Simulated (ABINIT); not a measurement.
# Sr3SnO (Pm-3m): zone-centre phonons, part 2 of 3

Which modes does Sr3SnO (Pm-3m) have at the zone centre?

ABINIT 10.8.3; DFT LDA, scalar-relativistic, plane waves, PseudoDojo norm-conserving pseudopotentials.

So far. Step 3 (Relaxation): The volume changes by -5.6 % in this run and stands -5.6 % from the first cell. The relaxed cell has a = 5.022 Å (conventional setting).

### 5. Zone-centre response

At q = 0 one unit cell holds all displacements. The response is solved for single atoms along the cell's directions, and symmetry skips those that follow from others. The crystal is treated as a metal, which screens a static field, so no field response is asked.

Input file dfpt_gamma.abi:

```

# common to the responses
getwfk_filepath "gso_WFK"
kptopt 2
nqpt 1
qpt 0.0 0.0 0.0
asr 0
chneut 0

# displacements
rfphon 1
rfatpol 1 5
rfdir 1 1 1
tolvrs 1.0d-10
prtwf 0

# basis, mesh and filling
ecut 36.0
ngkpt 6 6 6
nshiftk 1
shiftk 0.0 0.0 0.0
istwfk *1
occopt 7
tsmear 0.01
nband 35
nstep 100
diemac 1000000.0
prtebands 0
prtgsr 0
useylm 1

# cell and atoms
acell 3*1.0 Angstrom
rprim 
    5.022305808 0.0 0.0
    0.0 5.022305808 0.0
    0.0 0.0 5.022305808
ntypat 3
znucl 38 50 8
natom 5
typat 1 1 1 2 3
xred 
    0.0 0.5 0.5
    0.5 0.0 0.5
    0.5 0.5 0.0
    0.0 0.0 0.0
    0.5 0.5 0.5
pp_dirpath "./pseudo"
pseudos "Sr.upf, Sn.upf, O.upf"
```

Launch:

```console
> OMP_NUM_THREADS=1 mpirun -n 16 abinit dfpt_gamma.abi > dfpt_gamma.log
```

Numbers of over 12 decimals in the logs are rounded to 6 here.

dfpt_gamma.abo, the main output file:

```text
[banners, grids, parts of the stress and lines that vanish by symmetry left out]
- input  file    -> dfpt_gamma.abi
- output file    -> dfpt_gamma.abo
- root for input  files -> dfpt_gammai
- root for output files -> dfpt_gammao

 Symmetries : space group Pm -3 m (#221); Bravais cP (primitive cubic)
================================================================================
 Values of the parameters that define the memory need of the present run (RF).
     intxc =       0      iscf =       7    lmnmax =      18     lnmax =       6
     mgfft =      54  mpssoang =       3    mqgrid =    3001     natom =       5
  nloc_mem =       1    nspden =       1   nspinor =       1    nsppol =       1
      nsym =      48    n1xccc =    2501    ntypat =       3    occopt =       7
   xclevel =       1
-    mband =          35        mffmem =           1         mkmem =           7
-   mkqmem =           7        mk1mem =           7           mpw =        8858
      nfft =      157464          nkpt =         112
- my_mband =          35
================================================================================
================================================================================

--------------------------------------------------------------------------------
------------- Echo of variables that govern the present computation ------------
--------------------------------------------------------------------------------
-
- outvars: echo of selected default values
-   iomode0 =  0 , fftalg0 =312 , wfoptalg0 =  0
-
- outvars: echo of global parameters not present in the input file
-  max_nthreads =    1
-
 -outvars: echo values of preprocessed input variables
 [... echo left out ...]
================================================================================

 chkinp: Checking input parameters for consistency.

[...]
== DATASET  1 ==================================================================
-   mpi_nproc: 16, omp_nthreads: 1 (-1 if OMP is not activated)

--- !DatasetInfo
iteration_state: {dtset: 1, }
dimensions: {natom: 5, nkpt: 112, mband: 35, nsppol: 1, nspinor: 1, nspden: 1, mpw: 8858, }
cutoff_energies: {ecut:  36.0, pawecutdg:  -1.0, }
electrons: {nelect:   5.00000000E+01, charge:   0.00000000E+00, occopt:   7.00000000E+00, tsmear:   1.00000000E-02, }
meta: {optdriver: 1, rfphon: 1, }
...

 mkfilename: getwfk from: gso_WFK

 Real(R)+Recip(G) space primitive vectors, cartesian coordinates (Bohr,Bohr^-1):
 R(1)=  9.4907825  0.0000000  0.0000000  G(1)=  0.1053654  0.0000000  0.0000000
 R(2)=  0.0000000  9.4907825  0.0000000  G(2)=  0.0000000  0.1053654  0.0000000
 R(3)=  0.0000000  0.0000000  9.4907825  G(3)=  0.0000000  0.0000000  0.1053654
 Unit cell volume ucvol=  8.5488178E+02 bohr^3
 Angles (23,13,12)=  9.00000000E+01  9.00000000E+01  9.00000000E+01 degrees
 setup1 : take into account q-point for computing boxcut.

 getcut: wavevector=  0.0000  0.0000  0.0000  ngfft=  54  54  54
         ecut(hartree)=     36.000   => boxcut(ratio)=   2.10657

--- Pseudopotential description ------------------------------------------------
- pspini: atom type   1  psp file is ./pseudo/Sr.upf

- pspini: atom type   2  psp file is ./pseudo/Sn.upf

- pspini: atom type   3  psp file is ./pseudo/O.upf

   3.77091967E+03                                ecore*ucvol(ha*bohr**3)
--------------------------------------------------------------------------------

 ==>  initialize data related to q vector <==

 The list of irreducible perturbations for this q vector is:
    1)    idir= 1    ipert=   1
    2)    idir= 2    ipert=   1
    3)    idir= 1    ipert=   4
    4)    idir= 1    ipert=   5

[...]
The perturbation idir=   3  ipert=   1 is
 symmetric of a previously calculated perturbation.
 So, its SCF calculation is not needed.

 The perturbation idir=   1  ipert=   2 is
 symmetric of a previously calculated perturbation.
 So, its SCF calculation is not needed.

 The perturbation idir=   2  ipert=   2 is
 symmetric of a previously calculated perturbation.
 So, its SCF calculation is not needed.

 The perturbation idir=   3  ipert=   2 is
 symmetric of a previously calculated perturbation.
 So, its SCF calculation is not needed.

[...]
The perturbation idir=   2  ipert=   5 is
 symmetric of a previously calculated perturbation.
 So, its SCF calculation is not needed.

 The perturbation idir=   3  ipert=   5 is
 symmetric of a previously calculated perturbation.
 So, its SCF calculation is not needed.

--------------------------------------------------------------------------------
 Perturbation wavevector (in red.coord.)   0.000000  0.000000  0.000000
 Perturbation : displacement of atom   1   along direction   1
 Found     8 symmetries that leave the perturbation invariant.

[...]
dfpt_looppert : total number of electrons, from k and k+q
  fully or partially occupied states are    5.000000E+01 and    5.000000E+01.
 Initialisation of the first-order wave-functions :
  ireadwf=   0

--- !BeginCycle
iteration_state: {dtset: 1, }
solver: {iscf: 7, nstep: 100, nline: 4, wfoptalg: 0, }
tolerances: {tolvrs: 1.00E-10, }
...

     iter   2DEtotal(Ha)        deltaE(Ha) residm    vres2
-ETOT  1   8.352088     -2.274E+03 1.297E+01 4.917E+03
 ETOT  2   6.233871     -2.118E+00 3.923E-01 1.664E+02
 ETOT  3   6.193874     -4.000E-02 3.837E-02 1.503E+01
 ETOT  4   6.190268     -3.605E-03 1.870E-02 2.536E-01
 ETOT  5   6.190216     -5.270E-05 1.420E-03 2.094E-02
[...]
At SCF step   12       vres2   =  4.05E-11 < tolvrs=  1.00E-10 =>converged.
[...]
Mean square residual over all n,k,spin=   10.809E-10; max=  42.906E-08

 Thirteen components of 2nd-order total energy (hartree) are
 1,2,3: 0th-order hamiltonian combined with 1st-order wavefunctions
     kin0=   1.90872728E+03 eigvalue=   2.50329364E+02  local=  -1.68785663E+03
 4,5,6: 1st-order hamiltonian combined with 1st and 0th-order wfs
 loc psp =  -1.93926429E+03  Hartree=   6.53584609E+02     xc=  -1.47597900E+02
 note that "loc psp" includes a xc core correction that could be resolved
 7,8,9: eventually, occupation + non-local contributions
    edocc=   1.17545834E+02     enl0=   1.18164221E+03   enl1=  -2.61348524E+03
 1-9 gives the relaxation energy (to be shifted if some occ is /=2.0)
   erelax=  -2.27637477E+03
 10,11,12 Non-relaxation  contributions : frozen-wavefunctions and Ewald
 fr.local=   6.51435180E+02 fr.nonlo=   1.31201052E+03  Ewald=   3.30186608E+02
 13,14 Frozen wf xc core corrections (1) and (2)
 frxc 1  =  -2.63649319E+02  frxc 2 =   2.52581987E+02
 Resulting in :
 2DEtotal=    0.6190207127E+01 Ha. Also 2DEtotal=    0.168444117069E+03 eV
    (2DErelax=   -2.2763747689E+03 Ha. 2DEnonrelax=    2.2825649760E+03 Ha)
    (  non-var. 2DEtotal :    6.1902079768E+00 Ha)

[...]
Perturbation wavevector (in red.coord.)   0.000000  0.000000  0.000000
 Perturbation : displacement of atom   1   along direction   2
 Found     4 symmetries that leave the perturbation invariant.

[...]
dfpt_looppert : total number of electrons, from k and k+q
  fully or partially occupied states are    5.000000E+01 and    5.000000E+01.
 Initialisation of the first-order wave-functions :
  ireadwf=   0

--- !BeginCycle
iteration_state: {dtset: 1, }
solver: {iscf: 7, nstep: 100, nline: 4, wfoptalg: 0, }
tolerances: {tolvrs: 1.00E-10, }
...

     iter   2DEtotal(Ha)        deltaE(Ha) residm    vres2
-ETOT  1   5.618028     -2.272E+03 1.252E+01 3.828E+03
[...]
At SCF step   11       vres2   =  8.65E-11 < tolvrs=  1.00E-10 =>converged.
[...]
Mean square residual over all n,k,spin=   92.586E-10; max=  14.846E-06

 Thirteen components of 2nd-order total energy (hartree) are
 1,2,3: 0th-order hamiltonian combined with 1st-order wavefunctions
     kin0=   1.76344381E+03 eigvalue=   2.28313323E+02  local=  -1.54866030E+03
 4,5,6: 1st-order hamiltonian combined with 1st and 0th-order wfs
 loc psp =  -1.95630014E+03  Hartree=   6.54756960E+02     xc=  -1.49929103E+02
 note that "loc psp" includes a xc core correction that could be resolved
 7,8,9: eventually, occupation + non-local contributions
    edocc=   1.78071105E+02     enl0=   1.14846262E+03   enl1=  -2.59261669E+03
 1-9 gives the relaxation energy (to be shifted if some occ is /=2.0)
   erelax=  -2.27445842E+03
 10,11,12 Non-relaxation  contributions : frozen-wavefunctions and Ewald
 fr.local=   8.88505237E+02 fr.nonlo=   1.30002778E+03  Ewald=   9.97188045E+01
 13,14 Frozen wf xc core corrections (1) and (2)
 frxc 1  =  -2.63776159E+02  frxc 2 =   2.52924420E+02
 Resulting in :
 2DEtotal=    0.2941666747E+01 Ha. Also 2DEtotal=    0.800468300580E+02 eV
    (2DErelax=   -2.2744584169E+03 Ha. 2DEnonrelax=    2.2774000836E+03 Ha)
    (  non-var. 2DEtotal :    2.9416667807E+00 Ha)

[...]
Perturbation wavevector (in red.coord.)   0.000000  0.000000  0.000000
 Perturbation : displacement of atom   4   along direction   1
 Found     8 symmetries that leave the perturbation invariant.

[...]
dfpt_looppert : total number of electrons, from k and k+q
  fully or partially occupied states are    5.000000E+01 and    5.000000E+01.
 Initialisation of the first-order wave-functions :
  ireadwf=   0

--- !BeginCycle
iteration_state: {dtset: 1, }
solver: {iscf: 7, nstep: 100, nline: 4, wfoptalg: 0, }
tolerances: {tolvrs: 1.00E-10, }
...

     iter   2DEtotal(Ha)        deltaE(Ha) residm    vres2
-ETOT  1   11.515965032400     -2.993E+04 3.768E+01 7.266E+03
[...]
At SCF step   11       vres2   =  4.87E-11 < tolvrs=  1.00E-10 =>converged.
[...]
Mean square residual over all n,k,spin=   90.127E-11; max=  34.193E-08

 Thirteen components of 2nd-order total energy (hartree) are
 1,2,3: 0th-order hamiltonian combined with 1st-order wavefunctions
     kin0=   3.82855081E+04 eigvalue=   2.56952640E+03  local=  -1.77973035E+04
 4,5,6: 1st-order hamiltonian combined with 1st and 0th-order wfs
 loc psp =  -8.03745927E+03  Hartree=   2.65284123E+03     xc=  -4.31270648E+02
 note that "loc psp" includes a xc core correction that could be resolved
 7,8,9: eventually, occupation + non-local contributions
    edocc=   1.37046254E+01     enl0=   4.64285859E+03   enl1=  -5.18342703E+04
 1-9 gives the relaxation energy (to be shifted if some occ is /=2.0)
   erelax=  -2.99358648E+04
 10,11,12 Non-relaxation  contributions : frozen-wavefunctions and Ewald
 fr.local=   3.62692502E+03 fr.nonlo=   2.59227079E+04  Ewald=   2.22442171E+02
 13,14 Frozen wf xc core corrections (1) and (2)
 frxc 1  =  -1.07329069E+03  frxc 2 =   1.23947649E+03
 Resulting in :
 2DEtotal=    0.2396091714E+01 Ha. Also 2DEtotal=    0.652009771200E+02 eV
    (2DErelax=   -2.9935864784E+04 Ha. 2DEnonrelax=    2.9938260876E+04 Ha)
    (  non-var. 2DEtotal :    2.3960912648E+00 Ha)

[...]
Perturbation wavevector (in red.coord.)   0.000000  0.000000  0.000000
 Perturbation : displacement of atom   5   along direction   1
 Found     8 symmetries that leave the perturbation invariant.

--------------------------------------------------------------------------------

--------------------------------------------------------------------------------

 dfpt_looppert : total number of electrons, from k and k+q
  fully or partially occupied states are    5.000000E+01 and    5.000000E+01.
 Initialisation of the first-order wave-functions :
  ireadwf=   0

--- !BeginCycle
iteration_state: {dtset: 1, }
solver: {iscf: 7, nstep: 100, nline: 4, wfoptalg: 0, }
tolerances: {tolvrs: 1.00E-10, }
...

     iter   2DEtotal(Ha)        deltaE(Ha) residm    vres2
-ETOT  1   8.341398     -5.391E+03 3.822E+00 1.794E+04
[...]
ETOT 11   3.587161      0.000E+00 4.499E-06 9.779E-10
 ETOT 12   3.587161      1.237E-10 1.574E-06 3.362E-11

 At SCF step   12       vres2   =  3.36E-11 < tolvrs=  1.00E-10 =>converged.
[...]
Mean square residual over all n,k,spin=   20.815E-10; max=  15.739E-07

 Thirteen components of 2nd-order total energy (hartree) are
 1,2,3: 0th-order hamiltonian combined with 1st-order wavefunctions
     kin0=   5.91151524E+03 eigvalue=  -1.06313717E+02  local=  -2.01275682E+03
 4,5,6: 1st-order hamiltonian combined with 1st and 0th-order wfs
 loc psp =  -3.18172250E+03  Hartree=   9.04663455E+02     xc=  -1.96651091E+02
 note that "loc psp" includes a xc core correction that could be resolved
 7,8,9: eventually, occupation + non-local contributions
    edocc=   2.02369658E+01     enl0=   8.74571592E+02   enl1=  -7.60880876E+03
 1-9 gives the relaxation energy (to be shifted if some occ is /=2.0)
   erelax=  -5.39526563E+03
 10,11,12 Non-relaxation  contributions : frozen-wavefunctions and Ewald
 fr.local=   1.49506745E+03 fr.nonlo=   3.80793317E+03  Ewald=   1.16517328E+02
 13,14 Frozen wf xc core corrections (1) and (2)
 frxc 1  =  -1.58748963E+02  frxc 2 =   1.38083808E+02
 Resulting in :
 2DEtotal=    0.3587161349E+01 Ha. Also 2DEtotal=    0.976116329855E+02 eV
    (2DErelax=   -5.3952656288E+03 Ha. 2DEnonrelax=    5.3988527901E+03 Ha)
    (  non-var. 2DEtotal :    3.5871633947E+00 Ha)

[...]
---- first-order wavefunction calculations are completed ----

 ==> Compute Derivative Database <==

 [... matrices left out ...]
  Phonon wavevector (reduced coordinates) :  0.00000  0.00000  0.00000
 Phonon energies in Hartree :
   7.750601E-06  7.750602E-06  7.750603E-06  3.906716E-04  3.906716E-04
   3.906716E-04  4.120964E-04  4.120964E-04  4.120964E-04  7.557820E-04
   7.557820E-04  7.557820E-04  1.197452E-03  1.197452E-03  1.197452E-03
 Phonon frequencies in cm-1    :
-  1.701060E+00  1.701060E+00  1.701061E+00  8.574249E+01  8.574249E+01
-  8.574249E+01  9.044471E+01  9.044471E+01  9.044471E+01  1.658750E+02
-  1.658750E+02  1.658750E+02  2.628103E+02  2.628103E+02  2.628103E+02

== END DATASET(S) ==============================================================
================================================================================

 -outvars: echo values of variables after computation
            acell      1.8897261259E+00  1.8897261259E+00  1.8897261259E+00 Bohr
           etotal      3.5871613487E+00
            fcart      0.0000000000E+00  0.0000000000E+00  0.0000000000E+00
           strten      0.0000000000E+00  0.0000000000E+00  0.0000000000E+00
================================================================================
```

Run time: 6 min. Hardware: 16 MPI ranks of Arm Neoverse N1, shared host.

Numbers from this step:

```
largest acoustic frequency at the zone centre before the sum rule : 1.7 cm⁻¹
highest optical zone-centre mode (no LO-TO term)                  : 262.8 cm⁻¹
lowest optical zone-centre mode                                   : 85.74 cm⁻¹
```

The acoustic modes at Γ come out as far as 1.7 cm⁻¹ from zero, where they should vanish, a small numerical error.

(Continued in part 3 of 3.)

[Host names and launcher messages were left out of these logs when they were recorded.]

[Logs are printed without paths, hosts, clocks, repeated set-up lines and the standing remarks that a program may print on its own settings, such as how far it seeks lower states.]

[Hosts, paths, dates, database ids (printed as entryN), source tags and the programs' standing remarks are cut or masked in the printed files.]
